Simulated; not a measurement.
# PbF2 (Fm-3m): the host for defect calculations

Before any defect goes in: PbF2 (Fm-3m) at rest, and how it screens a charge.

Program: an electronic-structure code. Level of theory: plane-wave PAW DFT, PBE; relaxation of the host's cell and atoms; PAW set soft_1, in the first sound run; inputs show where later runs differ. Results are calculated unless marked as measured.

### Step 1. The starting structure

The structure is cubic, space group Fm-3m (No. 225). The conventional cell has a = 5.916 Å, b = 5.916 Å, c = 5.916 Å, α = 90.00°, β = 90.00°, γ = 90.00°. Pb has 8 F at 2.56 Å nearest. F has 4 Pb at 2.56 Å nearest. Farther neighbours and most contacts between anions are not listed.

### Step 2. Host cell relaxation

Cell and atoms are relaxed together, until forces and stress fall under their thresholds.

The input, cell/input.yaml:

```yaml
crystal:
  lattice:
    - [0.0, 2.9579484, 2.9579484]
    - [2.9579484, 0.0, 2.9579484]
    - [2.9579484, 2.9579484, 0.0]
  atoms:
    - { symbol: Pb, position: [0.0, 0.0, 0.0] }
    - { symbol: F, position: [0.75, 0.75, 0.75] }
    - { symbol: F, position: [0.25, 0.25, 0.25] }
basis:
  ecutwfc: 420
  xc_grid: 2
hamiltonian:
  xc: pbe
  pseudopotentials: { kind: paw, paw: { folder: soft_1 } }
kpoints:
  mp_grid: { grid: [8, 8, 8] }
scf:
  occupations: { method: fixed }
  max_iter: 100
relax:
  f_tol: 0.005
  max_steps: 60
  cell: {}
output:
  forces: true
  stress: true
checkpoint:
  write: "../cell.run"
  compress: false
  write_wavefunctions: false
  write_every: 100000
```

Started as:

```console
$ dft run input.yaml --threads 4 --pin off --max-ram 17899MiB --backend cpu --events-out ev --progress --plain --runs-dir out
```

Numbers of over 12 decimals in the logs are rounded to 6 here.

The program printed:

```text
[... repeated set-up lines and file paths are left out, and long positions are rounded to six places ...]
Engine: dft, aarch64-unknown-linux-gnu
Pseudopotentials: kind: paw
Pseudopotential: Pb, paw, valence charge 14, recommended cutoff 420 eV (normal), soft_1/Pb.paw
Pseudopotential: F, paw, valence charge 7, recommended cutoff 420 eV (normal), soft_1/F.paw
Functional definition: PBE
  parameter kappa = 0.804
  parameter beta = 0.066725
  exchange = pbe_x(kappa = kappa, mu = beta*pi^2/3)
  correlation = pbe_c(beta = beta)
Crystal: 3 atoms, lattice volume = 51.761 Å³
Basis set: ecut = 420 eV, 965 PW (Γ), exchange–correlation on 60×60×60 points (8 copies of the dense FFT grid, shifted against one another)
Bands: 18, of which v1, the nominal top of the filled ones, is band 14 counted from 1 (13 counted from 0)
Symmetry: 48 space group operations
Space group: Fm-3m (ITA 225), of the structure as read, at distance tolerance 3.7e-5 Å
k-points: 29 of 512
Non-local potential: Pb, projectors of the file, l = 0: 2, l = 1: 2, l = 2: 2, l = 3: 1
Non-local potential: F, projectors of the file, l = 0: 2, l = 1: 2, l = 2: 1
PAW form: soft (Blöchl's): semilocal exchange-correlation on the pseudo side does not see the compensation charge
PAW one-centre angular grid: Pb, 590 points (default); XC on 64 Gauss nodes
PAW one-centre angular grid: F, 110 points (default); XC on 64 Gauss nodes
Initial density: superposition of atomic densities (chi_scale 0.1, normalization cell, long waves kept (reshape's long-wave potential 0.01 eV rms))
Initial wavefunctions: pseudopotential atomic-orbital guess
Functional: x = pbe(κ = 0.804, μ = 0.219515), c = pbe(β = 0.066725)
SCF iter   1: F=—  HF=-13527.805309 eV  |F-HF|=—  |Δ(HF+E_count)|=         —  Δρ=7.32e-2  dr2=2.33e0  ethr=3.10e-3  ⟨swp⟩=5.0  Hψ=2355  notcnv=0  defer=39
preconditioner: auto → none  [insulator: Δε(μ)=3.513 eV  Ē_g=17.429 eV  n_scr=14 (ndim 8)  ℏωp=27.3 eV  f_vac=0.060  ε∞_Penn≈3.5]
SCF iter   2: F=—  HF=-13527.271452 eV  |F-HF|=—  |Δ(HF+E_count)|=   5.34e-1  Δρ=4.57e-2  dr2=8.12e-1  ethr=3.10e-3  ⟨swp⟩=3.0  Hψ=1349  notcnv=0  defer=31
SCF iter   3: F=—  HF=-13527.092010 eV  |F-HF|=—  |Δ(HF+E_count)|=   1.79e-1  Δρ=1.23e-2  dr2=4.35e-2  ethr=2.90e-3  ⟨swp⟩=2.0  Hψ=1009  notcnv=0  defer=29
SCF iter   4: F=—  HF=-13527.113776 eV  |F-HF|=—  |Δ(HF+E_count)|=   2.18e-2  Δρ=4.10e-3  dr2=5.15e-3  ethr=1.55e-4  ⟨swp⟩=3.1  Hψ=908  notcnv=0  defer=48
SCF iter   5: F=—  HF=-13527.118118 eV  |F-HF|=—  |Δ(HF+E_count)|=   4.34e-3  Δρ=2.35e-4  dr2=1.21e-5  ethr=1.84e-5  ⟨swp⟩=2.0  Hψ=792  notcnv=0  defer=49
SCF iter   6: F=—  HF=-13527.118119 eV  |F-HF|=—  |Δ(HF+E_count)|=   1.31e-6  Δρ=5.53e-5  dr2=9.45e-7  ethr=4.34e-8  ⟨swp⟩=2.0  Hψ=927  notcnv=0  defer=44
SCF iter   7: F=-13527.118119 eV  HF=-13527.118119 eV  |F-HF|=4.47e-9  |Δ(HF+E_count)|=   7.31e-8  Δρ=6.61e-6  dr2=8.86e-9  ethr=3.57e-10  ⟨swp⟩=4.8  Hψ=1869  notcnv=0
SCF 1 converged in 7 iterations: F = -13527.118119 eV  dr2 = 8.86e-9
  greatest PAW one-centre occupation: 0.984 electrons in one spin orbital (limit 2), on the Pb atom at site 0 (counted from 0), in its partial waves of l = 2
relax step   1: F+E_penalty+E_count = -13527.11811918 eV  Δ(F+E_penalty+E_count) = +0.000e0 eV  max|allowed force component| = 1.465e-17 eV/Å  Δτ_max = 0.0000 Å  P = +3.154 GPa  Ω = 51.761 Å³  (7 SCF iters, dr2 threshold 1.00e-7 eV, accepted)
[... the SCF cycles and remarks between the steps are left out from here to the last step ...]
relax step   2: F+E_penalty+E_count = -13527.12027290 eV  Δ(F+E_penalty+E_count) = -2.154e-3 eV  max|allowed force component| = 8.481e-17 eV/Å  Δτ_max = 0.0000 Å  P = -2.152 GPa  Ω = 55.588 Å³  energy of the carried Pulay correction = -6.182e-3 eV  (6 SCF iters, dr2 threshold 3.00e-7 eV, accepted)
relax step   3: F+E_penalty+E_count = -13527.13458685 eV  Δ(F+E_penalty+E_count) = -1.431e-2 eV  max|allowed force component| = 7.479e-17 eV/Å  Δτ_max = 0.0000 Å  P = -0.128 GPa  Ω = 53.970 Å³  energy of the carried Pulay correction = -3.622e-3 eV  (6 SCF iters, dr2 threshold 3.00e-7 eV, accepted)
relax step   4: F+E_penalty+E_count = -13527.13478417 eV  Δ(F+E_penalty+E_count) = -1.973e-4 eV  max|allowed force component| = 1.087e-16 eV/Å  Δτ_max = 0.0000 Å  P = +0.006 GPa  Ω = 53.871 Å³  energy of the carried Pulay correction = -3.463e-3 eV  (5 SCF iters, dr2 threshold 4.10e-8 eV, accepted)
relax step   5: F+E_penalty+E_count = -13527.13945409 eV  Δ(F+E_penalty+E_count) = -4.670e-3 eV  max|allowed force component| = 1.087e-16 eV/Å  Δτ_max = 0.0000 Å  P = +0.190 GPa  Ω = 53.871 Å³  stress off target by 1.90e-1 GPa  SCF on the basis re-selected at this cell (its energy is not comparable with the rows above)  (6 SCF iters)
relax step   6: F+E_penalty+E_count = -13527.13931408 eV  Δ(F+E_penalty+E_count) = +1.400e-4 eV  max|allowed force component| = 8.172e-17 eV/Å  Δτ_max = 0.0000 Å  P = +0.015 GPa  Ω = 54.009 Å³  energy of the carried Pulay correction = -2.283e-4 eV  (5 SCF iters, dr2 threshold 9.07e-8 eV, accepted)
iter 1 solved again at ethr=9.00e-9 eV; its pass at ethr=3.10e-3 eV (dr2=2.52e-6 eV) is discarded
SCF iter   1: F=—  HF=-13527.139467 eV  |F-HF|=—  |Δ(HF+E_count)|=         —  Δρ=1.02e-5  dr2=1.70e-8  ethr=9.00e-9  ⟨swp⟩=3.7  Hψ=3900  notcnv=0  defer=50
SCF iter   2: F=—  HF=-13527.139437 eV  |F-HF|=—  |Δ(HF+E_count)|=   2.99e-5  Δρ=4.50e-6  dr2=6.81e-9  ethr=6.08e-11  ⟨swp⟩=2.0  Hψ=928  notcnv=0  defer=50
SCF iter   3: F=—  HF=-13527.139437 eV  |F-HF|=—  |Δ(HF+E_count)|=   1.39e-9  Δρ=2.86e-6  dr2=1.28e-9  ethr=2.43e-11  ⟨swp⟩=2.0  Hψ=876  notcnv=0  defer=50
SCF iter   4: F=-13527.139437 eV  HF=-13527.139437 eV  |F-HF|=3.64e-12  |Δ(HF+E_count)|=  7.57e-10  Δρ=2.97e-7  dr2=2.70e-11  ethr=1.00e-12  ⟨swp⟩=4.6  Hψ=2605  notcnv=0
SCF 7 converged in 4 iterations: F = -13527.139437 eV  dr2 = 2.70e-11
relax step   7: F+E_penalty+E_count = -13527.13943737 eV  Δ(F+E_penalty+E_count) = -1.233e-4 eV  max|allowed force component| = 7.903e-17 eV/Å  Δτ_max = 0.0000 Å  P = +0.018 GPa  Ω = 54.009 Å³  stress off target by 1.76e-2 GPa  SCF on the basis re-selected at this cell (its energy is not comparable with the rows above)  (4 SCF iters)
basis re-selected at this cell: Δ(F+E_penalty+E_count) = -1.233e-4 eV, ΔP = +0.003 GPa vs the last step (what re-selecting the basis moved, of the pressure what is left beyond the Pulay correction that the steps carried, after the strain that the cell walked [...]
SCF converged after 4 iterations
Free energy (F): -13527.139437 eV
Harris-Foulkes:  -13527.139437 eV  (|F-HF|=3.64e-12)
Internal energy: -13527.139437 eV  (E = F + TS)
E sigma→0 (E₀):  -13527.139437 eV
Fermi energy:    4.573148 eV
--- Per-component energies (eV) ---
  E_band       = -131.370226
  E_kinetic    = 684.566842
  E_local      = -2266.061283  (includes V_loc(G=0)·N_el)
  E_nonlocal   = 478.783153
  E_hartree    = 857.174017
  E_xc         = -361.560823
  E_vxc        = -337.108040  (∫ρ·V_xc dr)
  E_paw        = -10797.290151  (= ΣΔE_a)
  E_vpaw       = -405.900319  (= ΣTr[D̂ρ^β])
  E_aug_tail   = 0.001362  (compensation charges beyond the density's cutoff)
  E_ewald      = -2122.752554
  E_smearing   = -0.000000  (= −TS)
  E_closure    = 0.000000  (closes the sum)
  Σ components = -13527.139437   (vs F -13527.139437, Δ=0.00e0)
--- Forces (eV/Å), atoms counted from 1 ---
  atom   1  Pb     0.00000000     0.00000000     0.00000000
  atom   2  F      0.00000000     0.00000000     0.00000000
  atom   3  F     -0.00000000    -0.00000000    -0.00000000
  max |Σ_I F_I| component: 2.31e-17 eV/Å
--- Stress (GPa, compression-positive) ---
        0.017643       0.000000      -0.000000
       -0.000000       0.017643      -0.000000
        0.000000      -0.000000       0.017643
  P = ⅓ Tr σ = 0.0176 GPa (0.176 kbar)
--- Relaxed structure (5 steps of the walk, 5 accepted, 2 SCFs on fresh bases) ---
  F+E_penalty+E_count = -13527.13943737 eV   max|allowed force component| = 7.903e-17 eV/Å   (the final SCF, on the basis selected at the relaxed cell)
  cell:  # Å, volume = 54.0090 Å³
    - [0, 3.000166, 3.000166]
    - [3.000166, 0, 3.000166]
    - [3.000166, 3.000166, 0]
  atoms:
    - { symbol: Pb, position: [0, 0, 0] }
    - { symbol: F, position: [0.750000, 0.750000, 0.750000] }
    - { symbol: F, position: [0.25, 0.25, 0.25] }
```

Run time: 2.2 s. Hardware: 4 threads of Arm Neoverse V2, shared host; peak memory 0.33 GiB.

Relaxation path:

```
step  energy less that of the first step (eV)  largest force component (eV/Å)  pressure (GPa)  volume (Å³)
   1                                   0.0000                          0.0000            3.15        51.76
   2                                  -0.0022                          0.0000           -2.15        55.59
   3                                  -0.0165                          0.0000           -0.13        53.97
   4                                  -0.0167                          0.0000            0.01        53.87
   5                                  -0.0213                          0.0000            0.19        53.87
   6                                  -0.0212                          0.0000            0.01        54.01
  7*                                  -0.0213                          0.0000            0.02        54.01
```

Relaxation steps marked * repeat the geometry before them on a plane-wave basis chosen anew for their cell, so energy and pressure can jump there. The log counts 2 steps on a newly chosen plane-wave basis, not all of them marked here; energy and pressure can jump at such steps.

Forces are held to the 48 operations that the run works with; a distortion that breaks them can't arise in this run.

```
conventional cell, symmetrised  before  after  change
                         a (Å)   5.916  6.000  +1.4 %
                         b (Å)   5.916  6.000  +1.4 %
                         c (Å)   5.916  6.000  +1.4 %
              volume (Å³/atom)   17.25  18.00  +4.3 %
```

The relaxed structure:

```xyz
3
Lattice="0.0000 3.0002 3.0002 3.0002 0.0000 3.0002 3.0002 3.0002 0.0000" Properties=species:S:1:pos:R:3 pbc="T T T"
Pb    0.0000    0.0000    0.0000
F     4.5002    4.5002    4.5002
F     1.5001    1.5001    1.5001
```

Numbers from this step:

```yaml
pressure: 0.01764 GPa
```

The relaxation ends with a pressure of 0.02 GPa.

### Step 3. Dielectric tensors of the host

The response to a uniform electric field gives the electronic dielectric tensor.

This step: plane-wave PAW DFPT, PBEsol; dielectric tensors, Born charges and zone-centre modes of the host; PAW set soft_1.

The input, eps/input.yaml:

```yaml
crystal:
  lattice:
    - [0.0, 3.0001664648, 3.0001664648]
    - [3.0001664648, 0.0, 3.0001664648]
    - [3.0001664648, 3.0001664648, 0.0]
  atoms:
    - { symbol: Pb, position: [0.0, 0.0, 0.0] }
    - { symbol: F, position: [0.75, 0.75, 0.75] }
    - { symbol: F, position: [0.25, 0.25, 0.25] }
basis:
  ecutwfc: 420
hamiltonian:
  xc: pbesol
  pseudopotentials: { kind: paw, paw: { folder: soft_1 }, xc_functional: pbe }
kpoints:
  mp_grid: { grid: [7, 7, 7] }
scf:
  occupations: { method: fixed }
  max_iter: 100
phonons:
  method: dfpt
  dielectric: true
  rigid_motions: translations
```

The program printed:

```text
[...]
Crystal: 3 atoms, lattice volume = 54.009 Å³
Basis set: ecut = 420 eV, 1067 PW (Γ), exchange–correlation on 60×60×60 points (8 copies of the dense FFT grid, shifted against one another)
Bands: 18, of which v1, the nominal top of the filled ones, is band 14 counted from 1 (13 counted from 0)
Symmetry: 48 space group operations
k-points: 64 of 343 (irreducible under 4 space group operations, time reversal used)
[...]
SCF iter   1: F=—  HF=-13360.285653 eV  |F-HF|=—  |Δ(HF+E_count)|=         —  Δρ=8.58e-2  dr2=3.08e0  ethr=3.10e-3  ⟨swp⟩=5.0  Hψ=5149  notcnv=0  defer=89
[...]
SCF iter   9: F=-13359.438153 eV  HF=-13359.438153 eV  |F-HF|=1.09e-11  |Δ(HF+E_count)|=  4.80e-10  Δρ=8.63e-8  dr2=3.32e-12  ethr=1.00e-12  ⟨swp⟩=11.1  Hψ=8124  notcnv=0
SCF 1 converged in 9 iterations: F = -13359.438153 eV  dr2 = 3.32e-12
[...]
NSCF: frozen V_eff on 6 k-points
DFPT response loops at Γ: preconditioner auto → none (the input reference at scf.mixing.eps_inf says where Resta's filter doesn't serve); β = 0.50; Broyden in place of MSR1
SCF converged after 9 iterations
Free energy (F): -13359.438153 eV
[...]
Internal energy: -13359.438153 eV  (E = F + TS)
E sigma→0 (E₀):  -13359.438153 eV
Fermi energy:    4.415242 eV
[...]
--- Band table (eV; the first three rows and the last of 64) ---
[...]
[... further k-points left out ...]
--- Phonons (Γ-DFPT): 2 representative perturbations + reference, on 64 of 343 k-points (Σ response iterations 7) ---
  k mesh reduced under 4 symmetry operations, with k and −k counted as one. Each operation leaves every solved perturbation unchanged. A smaller set is not considered because the run solves the response to a homogeneous field
  ASR residual: 1.214e-4 → 0.000e0 eV/Å²; symmetrization residual: 3.588e-6 eV/Å²
  ASR residual per site (eV/Å²): 1.21e-4 5.05e-5 5.05e-5
  Γ frequencies (cm⁻¹): 0.00 0.00 0.00 74.06 74.06 74.06 226.15 226.15 226.15
  ε∞ (high-frequency dielectric tensor):
        3.347904    -0.000000     0.000000
        0.000000     3.347904     0.000000
       -0.000000    -0.000000     3.347904
  ε⁰ (static dielectric tensor: ions relaxed, cell fixed):
       55.468027     0.000000     0.000000
        0.000000    55.468027     0.000000
        0.000000     0.000000    55.468027
  ε⁰ − ε∞ (ionic part):
       52.120123     0.000000     0.000000
        0.000000    52.120123     0.000000
        0.000000     0.000000    52.120123
  softest optical mode at Γ: 74.06 cm⁻¹; the repairs (sum rule, projections) moved no ω² at Γ by more than (1.09 cm⁻¹)²
  Born effective charges Z* (e; rows j = field, columns β = displacement):
    site 0:
         3.17426    0.00000    0.00000
         0.00000    3.17426    0.00000
         0.00000    0.00000    3.17426
    site 1:
        -1.58713    0.00000   -0.00000
        -0.00000   -1.58713   -0.00000
        -0.00000   -0.00000   -1.58713
    site 2:
        -1.58713   -0.00000    0.00000
        -0.00000   -1.58713   -0.00000
        -0.00000   -0.00000   -1.58713
  Z* charge neutrality: 2.959e-5 e pre-enforcement
  k-mesh period / interband length: 29.7 Å / 1.22 Å = 24.34 at k = (0.0000, 0.4286, 0.4286), direct gap 4.577 eV — 14 or more, which is no proof of convergence
  optical modes at Γ without the LO–TO term, one row a degenerate level:
      ω (cm⁻¹)  modes    IR ((D/Å)²/amu)
         74.06      3            21.7193
        226.15      3             0.0000
  optical modes at Γ + LO–TO along q̂ = [1.0000, 0.0000, 0.0000]:
      ω (cm⁻¹)  modes    IR ((D/Å)²/amu)
         74.06      2            14.4795
        226.15      3             0.0000
        301.47      1             7.2398
  optical modes at Γ + LO–TO along q̂ = [0.0000, 1.0000, 0.0000]:
      ω (cm⁻¹)  modes    IR ((D/Å)²/amu)
         74.06      2            14.4795
        226.15      3             0.0000
        301.47      1             7.2398
  optical modes at Γ + LO–TO along q̂ = [0.0000, 0.0000, 1.0000]:
      ω (cm⁻¹)  modes    IR ((D/Å)²/amu)
         74.06      2            14.4795
        226.15      3             0.0000
        301.47      1             7.2398
```

Wall time 6.7 s (4 threads); peak memory 0.54 GiB.

Reading the cycles: dr2 is the Hartree energy of the density residual (eV), the measure of convergence; HF is the Harris–Foulkes estimate of the energy, which meets the free energy F at convergence.

Electronic dielectric tensor:

```
3.35 0.00 0.00
0.00 3.35 0.00
0.00 0.00 3.35
```

Static dielectric tensor:

```
55.47  0.00  0.00
 0.00 55.47  0.00
 0.00  0.00 55.47
```

The electronic dielectric tensor is isotropic, 3.35. The static dielectric tensor is isotropic, 55.47.

[end of part 1 of 3]

[Logs are printed without paths, hosts, clocks, repeated set-up lines and the standing remarks that a program may print on its own settings, such as how far it seeks lower states.]

[Hosts, paths, dates, database ids (printed as entryN), source tags and the programs' standing remarks are cut or masked in the printed files.]

[Runs of the host that timed out are not shown.]

[For some hosts the program warned that the k-mesh of the response run may be too coarse for force constants and the static dielectric constant; such warnings are not always shown.]
